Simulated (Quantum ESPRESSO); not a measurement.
# Grüneisen parameters and expansion of CaS (Fm-3m), part 5 of 8

Aim: how the vibrations of CaS shift with volume, and the expansion that follows.

Experimental results on record:
- heat capacity C_P per formula unit 47.4 J/mol/K near room temperature (given in “High-Throughput Prediction of Finite-Temperature Properties using the Quasi-Harmonic Approximation”, 2016, arXiv:1603.06924)

Quantum ESPRESSO 7.5; DFT LDA, scalar-relativistic, plane waves, GBRV ultrasoft pseudopotentials.

So far. Step 4 (Self-consistent run): On a basis chosen for the relaxed cell the pressure is 0.005 GPa, small enough for phonons. Step 5 (Zone-centre response): The Born charges sum to zero within 0.0037 e; the rest is removed before use. Acoustic frequencies in this log differ from zero by the error of the sum rule, which ph.x does not impose.

The database entry behind the starting cell differs from later determinations by our own check (0.1 to 0.3 % short, probably kX units), so it need not match the best structure at ambient conditions.

### Step 6. Forces on a displaced cell

One atom (for the harmonic constants) or a pair of atoms (for the cubic ones) is moved by a few hundredths of an ångström; the forces on all atoms give a column of force constants. The threshold is tight because the forces are small.

System of this step: CaS. Symmetry: Imm2, No. 44, orthorhombic system. The conventional cell has a = 7.867 Å, b = 11.126 Å, c = 7.867 Å, α = 90.00°, β = 90.00°, γ = 90.00°. Nearest to Ca lie 6 S at 2.77 to 2.80 Å. Ca has 6 S at 2.78 Å nearest. Nearest to Ca lie 6 S at 2.78 Å. Nearest to S lie 6 Ca at 2.78 Å. Farther neighbours and most contacts between anions are not listed.

The input, disp-00001.in:

```
&control
   calculation = 'scf'
   prefix = 'x'
   outdir = './tmp'
   pseudo_dir = './pseudo'
   tprnfor = .true.
   disk_io = 'none'
/
&system
   ibrav = 0
   nat = 16
   ntyp = 2
   ecutwfc = 40.0
   ecutrho = 240.0
   occupations = 'fixed'
   nbnd = 66
/
&electrons
   conv_thr = 1.0d-11
   mixing_beta = 0.7
   electron_maxstep = 100
/
ATOMIC_SPECIES
 Ca     40.0780  Ca.upf
 S      32.0600  S.upf
CELL_PARAMETERS angstrom
     0.000000000    5.563162532    5.563162532
     5.563162532    0.000000000    5.563162532
     5.563162532    5.563162532    0.000000000
ATOMIC_POSITIONS crystal
 Ca     0.002542104   0.000000000   0.000000000
 Ca     0.500000000   0.000000000   0.000000000
 Ca     0.000000000   0.500000000   0.000000000
 Ca     0.500000000   0.500000000   0.000000000
 Ca     0.000000000   0.000000000   0.500000000
 Ca     0.500000000   0.000000000   0.500000000
 Ca     0.000000000   0.500000000   0.500000000
 Ca     0.500000000   0.500000000   0.500000000
 S      0.250000000   0.250000000   0.250000000
 S      0.750000000   0.250000000   0.250000000
 S      0.250000000   0.750000000   0.250000000
 S      0.750000000   0.750000000   0.250000000
 S      0.250000000   0.250000000   0.750000000
 S      0.750000000   0.250000000   0.750000000
 S      0.250000000   0.750000000   0.750000000
 S      0.750000000   0.750000000   0.750000000
K_POINTS automatic
 3 3 3 0 0 0
```

Run with:

```console
$ OMP_NUM_THREADS=1 mpirun -n 2 pw.x -nk 2 -in disp-00001.in > disp-00001.out
```

Log:

```text
[banner, memory and clock lines left out]
Program PWSCF v.7.5

     Message from routine setup:
     using ibrav=0 with symmetry is DISCOURAGED, use correct ibrav instead

     G-vector sticks info

     bravais-lattice index     =            0
     lattice parameter (alat)  =      14.8674  a.u.
     unit-cell volume          =    2323.7631 (a.u.)^3
     number of atoms/cell      =           16
     number of atomic types    =            2
     number of electrons       =       128.00
     number of Kohn-Sham states=           66
     kinetic-energy cutoff     =      40.0000  Ry
     charge density cutoff     =     240.0000  Ry
     scf convergence threshold =      1.0E-11
     mixing beta               =       0.7000
     number of iterations used =            8  plain     mixing
     Exchange-correlation=  SLA  PZ   NOGX NOGC
                           (   1   1   0   0   0   0   0)

     celldm(1)=  14.867420  celldm(2)=   0.000000  celldm(3)=   0.000000
     celldm(4)=   0.000000  celldm(5)=   0.000000  celldm(6)=   0.000000

     crystal axes: (cart. coord. in units of alat)
               a(1) = (   0.000000   0.707107   0.707107 )
               a(2) = (   0.707107   0.000000   0.707107 )
               a(3) = (   0.707107   0.707107   0.000000 )

     reciprocal axes: (cart. coord. in units 2 pi/alat)
               b(1) = ( -0.707107  0.707107  0.707107 )
               b(2) = (  0.707107 -0.707107  0.707107 )
               b(3) = (  0.707107  0.707107 -0.707107 )

     PseudoPot. # 1 for Ca read from file:
     ./pseudo/Ca.upf
     Pseudo is Ultrasoft + core correction, Zval = 10.0
     Using radial grid of  845 points,  6 beta functions with:
                l(1) =   0
                l(2) =   0
                l(3) =   1
                l(4) =   1
                l(5) =   2
                l(6) =   2
     Q(r) pseudized with  8 coefficients,  rinner =    1.500   1.500   1.500
                                                       1.500   1.500

     PseudoPot. # 2 for S  read from file:
     ./pseudo/S.upf
     Pseudo is Ultrasoft + core correction, Zval =  6.0
     Using radial grid of  907 points,  6 beta functions with:
                l(1) =   0
                l(2) =   0
                l(3) =   1
                l(4) =   1
                l(5) =   2
                l(6) =   2
     Q(r) pseudized with  8 coefficients,  rinner =    1.300   1.300   1.300
                                                       1.300   1.300

     atomic species   valence    mass     pseudopotential
     Ca               10.00    40.07800     Ca( 1.00)
     S                 6.00    32.06000     S ( 1.00)

      4 Sym. Ops. (no inversion) found

   Cartesian axes

     site n.     atom                  positions (alat units)
         1        Ca     tau(   1) = (   0.0000000   0.0017975   0.0017975  )
         2        Ca     tau(   2) = (   0.0000000   0.3535534   0.3535534  )
         3        Ca     tau(   3) = (   0.3535534   0.0000000   0.3535534  )
         4        Ca     tau(   4) = (   0.3535534   0.3535534   0.7071068  )
         5        Ca     tau(   5) = (   0.3535534   0.3535534   0.0000000  )
         6        Ca     tau(   6) = (   0.3535534   0.7071068   0.3535534  )
         7        Ca     tau(   7) = (   0.7071068   0.3535534   0.3535534  )
         8        Ca     tau(   8) = (   0.7071068   0.7071068   0.7071068  )
         9        S      tau(   9) = (   0.3535534   0.3535534   0.3535534  )
        10        S      tau(  10) = (   0.3535534   0.7071068   0.7071068  )
        11        S      tau(  11) = (   0.7071068   0.3535534   0.7071068  )
        12        S      tau(  12) = (   0.7071068   0.7071068   1.0606602  )
        13        S      tau(  13) = (   0.7071068   0.7071068   0.3535534  )
        14        S      tau(  14) = (   0.7071068   1.0606602   0.7071068  )
        15        S      tau(  15) = (   1.0606602   0.7071068   0.7071068  )
        16        S      tau(  16) = (   1.0606602   1.0606602   1.0606602  )

     number of k points=     8
                       cart. coord. in units 2pi/alat
        k(    1) = (   0.0000000   0.0000000   0.0000000), wk =   0.0740741
        k(    2) = (   0.2357023   0.2357023  -0.2357023), wk =   0.2962963
        k(    3) = (   0.4714045   0.0000000  -0.0000000), wk =   0.1481481
        k(    4) = (  -0.0000000  -0.4714045   0.4714045), wk =   0.1481481
        k(    5) = (   0.2357023   0.2357023   0.2357023), wk =   0.2962963
        k(    6) = (  -0.0000000   0.4714045   0.0000000), wk =   0.2962963
        k(    7) = (  -0.4714045  -0.0000000  -0.4714045), wk =   0.5925926
        k(    8) = (   0.0000000   0.4714045   0.4714045), wk =   0.1481481

     Dense  grid:   145631 G-vectors     FFT dimensions: (  75,  75,  75)

     Smooth grid:    79231 G-vectors     FFT dimensions: (  60,  60,  60)

     Check: negative core charge=   -0.000001

     Initial potential from superposition of free atoms

     starting charge     127.9619, renormalised to     128.0000
     Starting wfcs are  112 randomized atomic wfcs

     per-process dynamical memory:   165.8 Mb

     Self-consistent Calculation

     iteration #  1     ecut=    40.00 Ry     beta= 0.70
     Davidson diagonalization with overlap
     ethr =  1.00E-02,  avg # of iterations =  2.0

     Threshold (ethr) on eigenvalues was too large:
     Diagonalizing with lowered threshold

     Davidson diagonalization with overlap
     ethr =  4.44E-04,  avg # of iterations =  2.0

     total energy              =    -794.48860691 Ry
     estimated scf accuracy    <       0.52872357 Ry

     iteration #  2     ecut=    40.00 Ry     beta= 0.70
     Davidson diagonalization with overlap
     ethr =  4.13E-04,  avg # of iterations =  3.9

     total energy              =    -794.63546582 Ry
     estimated scf accuracy    <       0.16807964 Ry

     iteration #  3     ecut=    40.00 Ry     beta= 0.70
     Davidson diagonalization with overlap
     ethr =  1.31E-04,  avg # of iterations =  2.8

     total energy              =    -794.66026412 Ry
     estimated scf accuracy    <       0.00598158 Ry

     iteration #  4     ecut=    40.00 Ry     beta= 0.70
     Davidson diagonalization with overlap
     ethr =  4.67E-06,  avg # of iterations =  5.2

     total energy              =    -794.66447716 Ry
     estimated scf accuracy    <       0.00987722 Ry

     iteration #  5     ecut=    40.00 Ry     beta= 0.70
     Davidson diagonalization with overlap
     ethr =  4.67E-06,  avg # of iterations =  3.9

     total energy              =    -794.66678428 Ry
     estimated scf accuracy    <       0.00003594 Ry

     iteration #  6     ecut=    40.00 Ry     beta= 0.70
     Davidson diagonalization with overlap
     ethr =  2.81E-08,  avg # of iterations =  8.6

     total energy              =    -794.66685347 Ry
     estimated scf accuracy    <       0.00004693 Ry

     iteration #  7     ecut=    40.00 Ry     beta= 0.70
     Davidson diagonalization with overlap
     ethr =  2.81E-08,  avg # of iterations =  2.4

     total energy              =    -794.66686214 Ry
     estimated scf accuracy    <       0.00000120 Ry

     iteration #  8     ecut=    40.00 Ry     beta= 0.70
     Davidson diagonalization with overlap
     ethr =  9.37E-10,  avg # of iterations =  6.1

     total energy              =    -794.66686364 Ry
     estimated scf accuracy    <       0.00000011 Ry

     iteration #  9     ecut=    40.00 Ry     beta= 0.70
     Davidson diagonalization with overlap
     ethr =  8.40E-11,  avg # of iterations =  4.9

     total energy              =    -794.66686368 Ry
     estimated scf accuracy    <       0.00000003 Ry

     iteration # 10     ecut=    40.00 Ry     beta= 0.70
     Davidson diagonalization with overlap
     ethr =  2.25E-11,  avg # of iterations =  3.5

     total energy              =    -794.66686368 Ry
     estimated scf accuracy    <          5.2E-09 Ry

     iteration # 11     ecut=    40.00 Ry     beta= 0.70
     Davidson diagonalization with overlap
     ethr =  4.04E-12,  avg # of iterations =  4.4

     total energy              =    -794.66686368 Ry
     estimated scf accuracy    <          1.5E-09 Ry

     iteration # 12     ecut=    40.00 Ry     beta= 0.70
     Davidson diagonalization with overlap
     ethr =  1.19E-12,  avg # of iterations =  4.1

     total energy              =    -794.66686368 Ry
     estimated scf accuracy    <          2.3E-10 Ry

     iteration # 13     ecut=    40.00 Ry     beta= 0.70
     Davidson diagonalization with overlap
     ethr =  1.79E-13,  avg # of iterations =  4.2

     total energy              =    -794.66686368 Ry
     estimated scf accuracy    <          1.0E-11 Ry

     iteration # 14     ecut=    40.00 Ry     beta= 0.70
     Davidson diagonalization with overlap
     ethr =  1.00E-13,  avg # of iterations =  2.0

     End of self-consistent calculation

          k = 0.0000 0.0000 0.0000 (  9841 PWs)   bands (ev):

   -32.0364 -32.0186 -32.0186 -32.0186 -32.0184 -32.0131 -32.0131 -32.0130
   -13.5096 -13.5096 -13.5096 -13.5095 -13.4418 -13.4417 -13.4417 -13.3358
   -13.3357 -13.3357 -13.3357 -13.3357 -13.3357 -13.2850 -13.2850 -13.2850
   -13.2850 -13.2850 -13.2849 -13.2849 -13.2849 -13.2670 -13.2670 -13.2670
    -4.9843  -4.2692  -4.2688  -4.2685  -3.9843  -3.9842  -3.9838  -3.9836
     3.1290   3.1291   3.1291   3.1292   4.0981   4.0981   4.0982   5.2165
     5.2169   5.2170   5.2171   5.2172   5.2172   5.2172   5.2172   5.6900
     5.6900   5.6901   5.6902   5.6902   5.6904   6.5589   6.5589   6.5590
     8.5309   8.5310

          k = 0.2357 0.2357-0.2357 (  9891 PWs)   bands (ev):

   -32.0319 -32.0230 -32.0172 -32.0172 -32.0171 -32.0145 -32.0145 -32.0143
   -13.4767 -13.4765 -13.4765 -13.4512 -13.4320 -13.4318 -13.4317 -13.3516
   -13.3510 -13.3503 -13.3301 -13.3231 -13.3231 -13.3231 -13.3152 -13.3148
   -13.3143 -13.2978 -13.2977 -13.2977 -13.2805 -13.2805 -13.2715 -13.2715
    -4.7572  -4.2631  -4.2001  -4.1994  -4.1986  -4.0575  -4.0568  -4.0567
     3.5098   3.5100   3.5104   3.8029   4.0821   4.0822   4.0823   5.0027
     5.0035   5.0047   5.0970   5.0982   5.0991   5.3252   5.3256   5.3259
     5.4003   5.4745   5.4757   5.5608   5.5613   5.5623   6.1205   6.1206
     9.3773   9.3804

          k = 0.4714 0.0000-0.0000 (  9961 PWs)   bands (ev):

[...]
8.9073  10.0002

          k =-0.0000-0.4714 0.4714 (  9925 PWs)   bands (ev):

[...]
9.9714   9.9715

          k = 0.2357 0.2357 0.2357 (  9891 PWs)   bands (ev):

[...]
9.3789   9.3793

          k =-0.0000 0.4714 0.0000 (  9961 PWs)   bands (ev):

[...]
8.9072   9.8519

          k =-0.4714-0.0000-0.4714 (  9925 PWs)   bands (ev):

[...]
9.9684   9.9746

          k = 0.0000 0.4714 0.4714 (  9925 PWs)   bands (ev):

   -32.0260 -32.0231 -32.0231 -32.0173 -32.0172 -32.0144 -32.0144 -32.0143
   -13.4354 -13.4352 -13.4310 -13.4308 -13.4198 -13.4091 -13.4091 -13.3911
   -13.3876 -13.3631 -13.3631 -13.3427 -13.3427 -13.3191 -13.3190 -13.3066
   -13.3053 -13.3053 -13.3036 -13.2973 -13.2972 -13.2957 -13.2957 -13.2721
    -4.4702  -4.3729  -4.3722  -4.1801  -4.1781  -4.0796  -4.0793  -4.0777
     3.9348   3.9372   3.9887   3.9912   4.0644   4.1625   4.1632   4.4648
     4.5261   4.7362   4.7363   5.1540   5.1589   5.1791   5.1841   5.3011
     5.3012   5.3088   5.5243   5.5245   5.6247   5.7199   5.7486   5.7508
     9.9713   9.9715

     highest occupied, lowest unoccupied level (ev):     6.5590    8.5309

!    total energy              =    -794.66686368 Ry
     estimated scf accuracy    <          4.5E-13 Ry

     The total energy is the sum of the following terms:
     one-electron contribution =    -203.65751287 Ry
     hartree contribution      =     145.52724170 Ry
     xc contribution           =    -162.53054140 Ry
     ewald contribution        =    -574.00605111 Ry

     convergence has been achieved in  14 iterations

     Forces acting on atoms (cartesian axes, Ry/au):

     atom    1 type  1   force =    -0.00000000   -0.00332659   -0.00332659
     atom    2 type  1   force =     0.00000000    0.00088563    0.00088563
     atom    3 type  1   force =     0.00068935   -0.00003242    0.00019608
     atom    4 type  1   force =    -0.00068935    0.00019608   -0.00003242
     atom    5 type  1   force =     0.00068935    0.00019608   -0.00003242
     atom    6 type  1   force =    -0.00068935   -0.00003242    0.00019608
     atom    7 type  1   force =    -0.00000000   -0.00049322   -0.00049322
     atom    8 type  1   force =     0.00000000    0.00048975    0.00048975
     atom    9 type  2   force =    -0.00000063   -0.00000490   -0.00000490
     atom   10 type  2   force =    -0.00000408    0.00010965    0.00010965
     atom   11 type  2   force =     0.00000000    0.00088406    0.00010754
     atom   12 type  2   force =    -0.00000000    0.00011125    0.00080478
     atom   13 type  2   force =     0.00000000    0.00010754    0.00088406
     atom   14 type  2   force =     0.00000000    0.00080478    0.00011125
     atom   15 type  2   force =     0.00000408    0.00010965    0.00010965
     atom   16 type  2   force =     0.00000063   -0.00000490   -0.00000490

     Total force =     0.005448     Total SCF correction =     0.000001
     Message from routine punch:
     Nothing written, as per user request (disk_io='none')
```

The job ended after 2.6 min (2 MPI ranks of Arm Neoverse V1, shared host).

Numbers from this step:

```yaml
gap_on_the_k_mesh: 1.972 eV
```

Force by atom:

| atom | x (eV/Å) | y (eV/Å) | z (eV/Å) | size |
| --- | --- | --- | --- | --- |
| Ca1 | 0.000 | -0.086 | -0.086 | 0.121 |
| Ca2 | 0.000 | 0.023 | 0.023 | 0.032 |
| Ca3 | 0.018 | -0.001 | 0.005 | 0.018 |
| Ca4 | -0.018 | 0.005 | -0.001 | 0.018 |
| Ca5 | 0.018 | 0.005 | -0.001 | 0.018 |
| Ca6 | -0.018 | -0.001 | 0.005 | 0.018 |
| Ca7 | 0.000 | -0.013 | -0.013 | 0.018 |
| Ca8 | 0.000 | 0.013 | 0.013 | 0.018 |
| S9 | 0.000 | 0.000 | 0.000 | 0.000 |
| S10 | 0.000 | 0.003 | 0.003 | 0.004 |
| S11 | 0.000 | 0.023 | 0.003 | 0.023 |
| S12 | 0.000 | 0.003 | 0.021 | 0.021 |
| S13 | 0.000 | 0.003 | 0.023 | 0.023 |
| S14 | 0.000 | 0.021 | 0.003 | 0.021 |
| S15 | 0.000 | 0.003 | 0.003 | 0.004 |
| S16 | 0.000 | 0.000 | 0.000 | 0.000 |

At this level the gap is 1.97 eV on the k-mesh of the self-consistent run, which can miss the band edges.

### Step 7. Forces on a displaced cell

One atom (for the harmonic constants) or a pair of atoms (for the cubic ones) is moved by a few hundredths of an ångström; the forces on all atoms give a column of force constants. The threshold is tight because the forces are small.

disp-00002.in, as its differences from disp-00001.in of step 6:

```diff
@@ -30,3 +30,3 @@
 ATOMIC_POSITIONS crystal
- Ca     0.002542104   0.000000000   0.000000000
+ Ca     0.000000000   0.000000000   0.000000000
  Ca     0.500000000   0.000000000   0.000000000
@@ -38,3 +38,3 @@
  Ca     0.500000000   0.500000000   0.500000000
- S      0.250000000   0.250000000   0.250000000
+ S      0.252542104   0.250000000   0.250000000
  S      0.750000000   0.250000000   0.250000000
```

Run with:

```console
$ OMP_NUM_THREADS=1 mpirun -n 2 pw.x -nk 2 -in disp-00002.in > disp-00002.out
```

Log:

```text
[banner, memory and clock lines left out]
Program PWSCF v.7.5

     Message from routine setup:
     using ibrav=0 with symmetry is DISCOURAGED, use correct ibrav instead

     G-vector sticks info

     bravais-lattice index     =            0
     lattice parameter (alat)  =      14.8674  a.u.
     unit-cell volume          =    2323.7631 (a.u.)^3
     number of atoms/cell      =           16
     number of atomic types    =            2
     number of electrons       =       128.00
[...]
atom    1 type  1   force =     0.00000141   -0.00000476   -0.00000476
     atom    2 type  1   force =     0.00000217    0.00010947    0.00010947
     atom    3 type  1   force =    -0.00000000    0.00080524    0.00011244
[...]
atom   15 type  2   force =     0.00000000   -0.00010189   -0.00010189
     atom   16 type  2   force =     0.00000000    0.00029186    0.00029186

     Total force =     0.004985     Total SCF correction =     0.000002
     Message from routine punch:
     Nothing written, as per user request (disk_io='none')
[key lines of the parts left out:]
!    total energy              =    -794.66684533 Ry
convergence has been achieved in  15 iterations
```

Elapsed: 2.9 min, on 2 MPI ranks; 5.8 min of CPU time.

[end of part 5 of 8]

[Logs are printed without paths, hosts, clocks, repeated set-up lines and the standing remarks that a program may print on its own settings, such as how far it seeks lower states.]

[Hosts, paths, dates, database ids (printed as entryN), source tags and the programs' standing remarks are cut or masked in the printed files.]

[A step with changed settings may run another functional than the one named; its input shows which.]

[Of the runs on displaced cells, only some may be shown.]
